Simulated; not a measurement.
# MgS (F-43m): V_S, q = +2, part 2 of 2

Aim: the structure, spin and electronic states of V_S in MgS (F-43m) with charge +2. The model is a cell of 54 host atoms with 1 S taken out.

Plane-wave PAW DFT, r2SCAN; relaxation and single points of a defect supercell at fixed charge in a uniform background.

So far: Starting point; Geometry, r2SCAN.

**3. Levels and charges at this geometry**

Level of this step: plane-wave PAW DFT, r2SCAN; single point of a charged defect supercell on the structure relaxed with r2SCAN; PAW set soft_1.

Defect states can disperse in a cell of this size, so the energy is taken again at a 2×2×2 shifted mesh, on the relaxed structure. This run also reports how far each state near the gap is spread.

The sampling is now a 2×2×2 shifted mesh.

Contents of qp2.point/input.yaml:

```yaml
crystal:
  checkpoint: "../qp2.relax.run"
  host: checkpoint
total_charge: 2
basis:
  ecutwfc: 500
  xc_grid: 2
hamiltonian:
  xc: r2scan
  pseudopotentials: { kind: paw, paw: { folder: soft_1 } }
kpoints:
  mp_grid: { grid: [2, 2, 2], shift: [0.5, 0.5, 0.5] }
scf:
  occupations: { method: fermi_dirac, width: 0.01 }
  max_iter: 80
output:
  forces: true
  eigenvalues: true
  charged_corrections:
    epsilon: 4.14
    static_epsilon: 6.73
    defect_position: [0.416667, 0.416667, 0.416667]
  eigenstates: { localisation: true }
  populations: true
  band_densities: [{ bands: [v1, v1] }, { bands: [c1, c1] }]
  write_density: true
  write_potential: true
  volumetric_format: npy
checkpoint:
  read: "../qp2.relax.run"
  write: "../qp2.point.run"
  compress: false
  write_wavefunctions: false
  write_every: 100000
```

On the command line:

```bash
> dft run input.yaml --threads 4 --pin off --max-ram 15073MiB --backend cpu --events-out ev --progress --plain --runs-dir out
```

Numbers of over 12 decimals in the logs are rounded to 6 here.

The log of the run:

```text
[...]
crystal.checkpoint: the structure is that of <dir>, a `relax` run, at its step 5: its result, under r2scan at a charge of 2 e; 53 atoms read, 0 with a starting moment; crystal.structure_sha256 for this input is
[...]
Crystal: 53 atoms, lattice volume = 1226.153 Å³
Basis set: ecut = 500 eV, 30923 PW (Γ), exchange–correlation on 180×180×180 points (8 copies of the dense FFT grid, shifted against one another)
Bands: 265, of which v1, the nominal top of the filled ones, is band 212 counted from 1 (211 counted from 0)
Symmetry: 1 space group operations
[...]
k-points: 4 of 8 (time reversal used)
[...]
Stability of the state it starts from, as read at its close in the unpolarized treatment: not read negative (Ritz values of 1 − χ₀K, real part plus size of imaginary part, from 0.97 to 1.1, by its mixing steps under no symmetry)
[...]
SCF iter   6: F=-75658.242576 eV  HF=-75658.242576 eV  |F-HF|=3.87e-8  |Δ(HF+E_count)|=   1.54e-7  Δρ=1.22e-6  dr2=3.08e-8  dr2_τ=1.08e-9  ethr=2.36e-11  ⟨swp⟩=21.5  Hψ=8876  notcnv=0
SCF 1 converged in 6 iterations: F = -75658.242576 eV  dr2 = 3.08e-8
[...]
SCF converged after 6 iterations
Free energy (F): -75658.242576 eV
[...]
Internal energy: -75658.242576 eV  (E = F + TS)
E sigma→0 (E₀):  -75658.242576 eV
Fermi energy:    4.425025 eV
[...]
--- Forces (eV/Å), atoms counted from 1 ---
  atom   1  Mg     0.00404631     0.00318008     0.00626719
  atom   2  S     -0.00477104    -0.00572791    -0.00420705
  [... 23 atoms left out ...]
  atom  26  S     -0.01213199    -0.01023104     0.01547587
  atom  27  Mg     0.00205646     0.00377339     0.00259934
  atom  28  Mg     0.00924878     0.01005674     0.00145161
  [... 2 atoms left out ...]
  atom  31  S     -0.01458089    -0.00091242    -0.00118393
  atom  32  Mg     0.00674213     0.00292344     0.00616159
  atom  33  S     -0.01101469     0.00181302    -0.00997388
  [... 5 atoms left out ...]
  atom  39  S     -0.00334724    -0.00114737    -0.01563149
  [... 3 atoms left out ...]
  atom  43  S     -0.00170954    -0.01506324    -0.00183834
  atom  44  Mg     0.00197164     0.00714494     0.00947927
  atom  45  S      0.00045040    -0.01071907    -0.01227741
  [... 8 atoms left out ...]
  max |Σ_I F_I| component: 4.68e-3 eV/Å
--- Charged-cell corrections in eV (Makov–Payne, q = +2.000 e, ε = 4.140 of the electrons, 6.730 with the ions) ---
[...]
E_corr1          = +1.877181  (monopole, q²α_M/2εL)
  F Makov-Payne    = n/a  (the rows are of the electrons' constant alone; dft place-levels tells what screens the charge)
[...]
--- Band table (eV) ---
[...]
[... further k-points left out ...]
--- Löwdin populations: 53 sites ---
  site symbol       q [e]
     0     Mg      8.5596
     1      S      7.3050
  [... 23 atoms left out ...]
    25      S      7.3018
    26     Mg      8.5554
    27     Mg      8.5559
  [... 2 atoms left out ...]
    30      S      7.3015
    31     Mg      8.5559
    32      S      7.3016
  [... 5 atoms left out ...]
    38      S      7.3016
  [... 3 atoms left out ...]
    42      S      7.3015
    43     Mg      8.5559
    44      S      7.3015
  [... 8 atoms left out ...]
  spilling = 0.006999 (of n_electrons = 424.000000)
--- Band densities, each state counted as filled ---
  window                                       electrons  max residual (eV)  cut levels
  bands: [v1, v1]                               2.000000             2.2e-9           1
  bands: [c1, c1]                               2.000000             1.9e-4           0
```

Wall time 2.2 min (4 threads of Intel Xeon Platinum 8259CL at 2.50GHz (Skylake/Cascade Lake), shared host); peak memory 7 GiB; 8.1 min of CPU time.

Under r2SCAN at a 2×2×2 shifted mesh the largest force component on this structure is 0.02 eV/Å.

From eigenstates.tsv, first k-point; energies on the run's zero. The participation number counts the atoms that a state is spread over, of 53; bands count from 0.

```csv
spin,band,energy (eV),occupation,participation,largest share on,share
both,206,2.460,2.00,23.2,S14,0.09
both,207,2.463,2.00,17.8,S53,0.12
both,208,2.518,2.00,24.7,S47,0.08
both,209,2.518,2.00,24.7,S51,0.07
both,210,2.682,2.00,22.4,S35,0.07
both,211,2.682,2.00,22.4,S47,0.07
both,212,6.161,0.00,10.7,Mg28,0.15
both,213,7.091,0.00,38.6,Mg27,0.05
both,214,7.521,0.00,30.5,Mg32,0.10
both,215,7.522,0.00,30.6,Mg28,0.08
both,216,7.570,0.00,29.0,Mg27,0.11
```

Under r2SCAN at the first k-point of a 2×2×2 shifted mesh, the highest filled state is spread over 22 of 53 atoms, and the lowest empty one, 3.48 eV above it, is spread over 11 of 53 atoms.

Valence electrons by atom (Löwdin), nearest atoms first, with the excess over far atoms of the same element, which can also hold differences between inequivalent host sites (the log counts sites from 0):

```csv
atom,distance from the centre (Å),electrons,excess
Mg44,3.01,8.556,-0.008
Mg32,3.02,8.556,-0.008
Mg28,3.02,8.556,-0.008
Mg27,3.02,8.555,-0.009
S43,4.01,7.302,-0.006
S39,4.01,7.302,-0.006
S31,4.01,7.302,-0.006
S26,4.01,7.302,-0.006
```

Smooth density of the highest filled band in the ac plane at fractional y = 0.417, through the centre, with atoms of S within 0.45 Å of it.

Ten steps, logarithmic in the rise over the least value, from '0' (0.00 × 1e-2 Å⁻³) to '9' (1.16 × 1e-2 Å⁻³), each cell a mean:
```
1235666542000013454310000124432101
1112333321111000121123332101111001
3210011001233200000135665421000013
5542000012455431100146788753100124
6764100013577644321135899875321024
4542332002467626653114688667643102
1225664211245537875301356689975310
0125665321112346776420135689976410
0012444321001123454320012456765410
2110112211000001122222221123443211
5432100000000000000123454310111124
7765310000000000000024677642000135
7887421000000000000013578764200024
4554432100000000000001355444310002
2456764210000000000001134677532001
1357775421000000000000124677653100
0124555421000000000000012345542100
2211222222111000000011111122211122
5542000112333210000122332100000245
8875310013565421100023555310001356
8987532003577644321013566521000247
7874764201467626653101355334310135
5667987520235537875310122256642013
3468997641012336776420001356643111
```
Columns run along a (12.0 Å), rows up along c (12.0 Å). Atoms in or near the plane, at fractional coordinates: S at (0.08, 0.08), S at (0.08, 0.42), S at (0.08, 0.75), S at (0.42, 0.08), S at (0.42, 0.75), S at (0.75, 0.08), S at (0.75, 0.42), S at (0.75, 0.75).

Smooth density of the lowest empty band in the ac plane at fractional y = 0.417, through the centre, with atoms of S within 0.45 Å of it.

Values in units of 1e-2 Å⁻³, 13 rows by 16 columns, each cell a mean:
```
0.1 0.0 0.0 0.0 0.1 0.3 0.5 0.4 0.1 0.0 0.0 0.0 0.1 0.4 0.4 0.2
0.4 0.0 0.0 0.0 0.0 0.2 0.5 0.3 0.1 0.0 0.0 0.0 0.0 0.1 0.2 0.4
0.8 0.2 0.2 0.0 0.0 0.2 0.6 0.5 0.1 0.0 0.0 0.0 0.0 0.0 0.1 0.3
0.1 0.6 0.7 0.1 0.1 0.2 0.7 0.4 0.1 0.0 0.0 0.0 0.0 0.0 0.0 0.0
0.0 0.2 0.2 0.4 1.3 1.4 0.5 0.2 0.1 0.0 0.0 0.0 0.0 0.0 0.0 0.0
0.0 0.0 0.1 0.8 2.1 3.2 2.4 1.0 0.2 0.0 0.0 0.0 0.0 0.0 0.0 0.0
0.2 0.3 0.1 0.8 2.1 3.5 3.8 2.7 1.3 0.3 0.2 0.3 0.2 0.2 0.2 0.2
0.8 0.5 0.6 0.6 2.1 3.5 4.2 4.0 3.0 1.6 0.3 0.8 0.5 0.7 0.4 0.5
0.3 0.2 0.4 0.2 1.5 3.1 3.5 3.5 3.4 2.9 1.2 0.2 0.4 0.2 0.3 0.3
0.1 0.0 0.0 0.0 0.2 1.1 1.7 1.8 1.8 1.8 1.1 0.2 0.0 0.0 0.0 0.1
0.0 0.0 0.0 0.0 0.0 0.2 0.3 0.3 0.4 0.4 0.2 0.2 0.1 0.0 0.0 0.0
0.0 0.0 0.0 0.0 0.0 0.2 0.6 0.5 0.1 0.0 0.2 0.8 0.4 0.1 0.0 0.0
0.0 0.0 0.0 0.0 0.1 0.2 0.7 0.4 0.1 0.0 0.0 0.1 0.5 0.6 0.2 0.1
```
Columns run along a (12.0 Å), rows up along c (12.0 Å). Atoms in or near the plane, at fractional coordinates: S at (0.08, 0.08), S at (0.08, 0.42), S at (0.08, 0.75), S at (0.42, 0.08), S at (0.42, 0.75), S at (0.75, 0.08), S at (0.75, 0.42), S at (0.75, 0.75).

Valence density in the ac plane at fractional y = 0.417, through the centre, with atoms of S within 0.45 Å of it. It is the smooth field of the valence electrons, not physical close to the nuclei.

Ten even steps from '0' (0.0 e/Å³) to '9' (1.1 e/Å³), each cell a mean:
```
1112222111111122221101111122211011
1000000000010000000000100000000001
1110000000111100000001121100000001
4542100000235531000001355421000012
7998420000259986310001489973100013
7955952100259748731001388478410012
4886984100126977962100259779731001
1367864210012468753100124677631101
0112222100000112221101111122211011
0000000000000000000000100000000000
1110000000000000000001121100000001
5653100000000000000001356421000012
7998510000000000000001489974100013
7945952000000000000001388368410012
4887984100000000000000248879731001
1357764210000000000000013677631111
1112222110000000000000001122211011
1000000000000000000000000000000001
1110000000111100000000111100000001
4542100000235431000001345421000012
7998520000259986210001489973100013
7955952000159748731001488478410012
4886984100126967962100259779731001
1357874211112578853100124788631111
```
Columns run along a (12.0 Å), rows up along c (12.0 Å). Atoms in or near the plane, at fractional coordinates: S at (0.08, 0.08), S at (0.08, 0.42), S at (0.08, 0.75), S at (0.42, 0.08), S at (0.42, 0.75), S at (0.75, 0.08), S at (0.75, 0.42), S at (0.75, 0.75).

From the caveats of place-levels on the r2SCAN run of this state at a 2×2×2 shifted mesh, each cut to its opening words:

- charge +2: it parts from the run that its charge is read beside by 2 carriers, of which the mean alone is read, by its potential at epsilon 4.14, taken for that of held [...]
- charge +2: its alignment with the host at atomic sites is doubtful: the mean over the far sites moves by -0.1803 eV from their farther parts to their nearer, more than [...]

**4. Outcome**

| Quantity | Value |
| --- | --- |
| charge | +2 |
| total moment | none, the run has no spin polarisation |
| energy gained in the first finished relaxation of this state as set up | 2.77 eV, from the randomly displaced start |
| largest displacement from the ideal sites | 0.57 Å |
| atoms nearest to the centre | Mg 3.01, Mg 3.02, Mg 3.02, Mg 3.02, S 4.01, S 4.01, S 4.01, S 4.01, S 4.01, S 4.01, S 4.02, S 4.02, S 4.02, S 4.02 Å |
| correction by place-levels, image charge and alignment (r2SCAN) | 0.72 eV |
| highest filled state at the first k-point | spread over 22 of 53 atoms |
| lowest empty state at the first k-point | 3.48 eV above it, spread over 11 of 53 atoms |

In words: At charge +2 the cell relaxes by 2.77 eV from its start (a figure that depends in part on that start) in its first finished relaxation; after the last one (r2SCAN) atoms stand up to 0.57 Å from the ideal sites; at the first k-point the highest filled state is spread over 22 of 53 atoms and the lowest empty one lies 3.48 eV above it. place-levels (r2SCAN) holds charge +2 at 0 μB, and puts (+2/+1) at 1.81 eV above the valence top, with a gap of 4.14 eV. The energy fell by 2.768 eV from the randomly displaced start; against the sites as typed, Mg27 ends farthest off, by 0.57 Å, once the mean shift is taken out. Against a neutral run at the same places, place-levels reads the difference in charge as narrow (1.30 Å where it is widest against the cell, wide from 1.70 Å); the carrier so read can be that of either run. Keep in mind: r2SCAN makes the gap too small and tends to spread out bound carriers.

[Logs are printed without paths, hosts, clocks, repeated set-up lines and the standing remarks that a program may print on its own settings, such as how far it seeks lower states.]

[Hosts, paths, dates, database ids (printed as entryN), source tags and the programs' standing remarks are cut or masked in the printed files.]

[A defect's name tells the site on which it was built; relaxed atoms can leave that site.]

[For some hosts the program warned that the k-mesh of the response run may be too coarse for force constants and the static dielectric constant; such warnings are not shown here.]
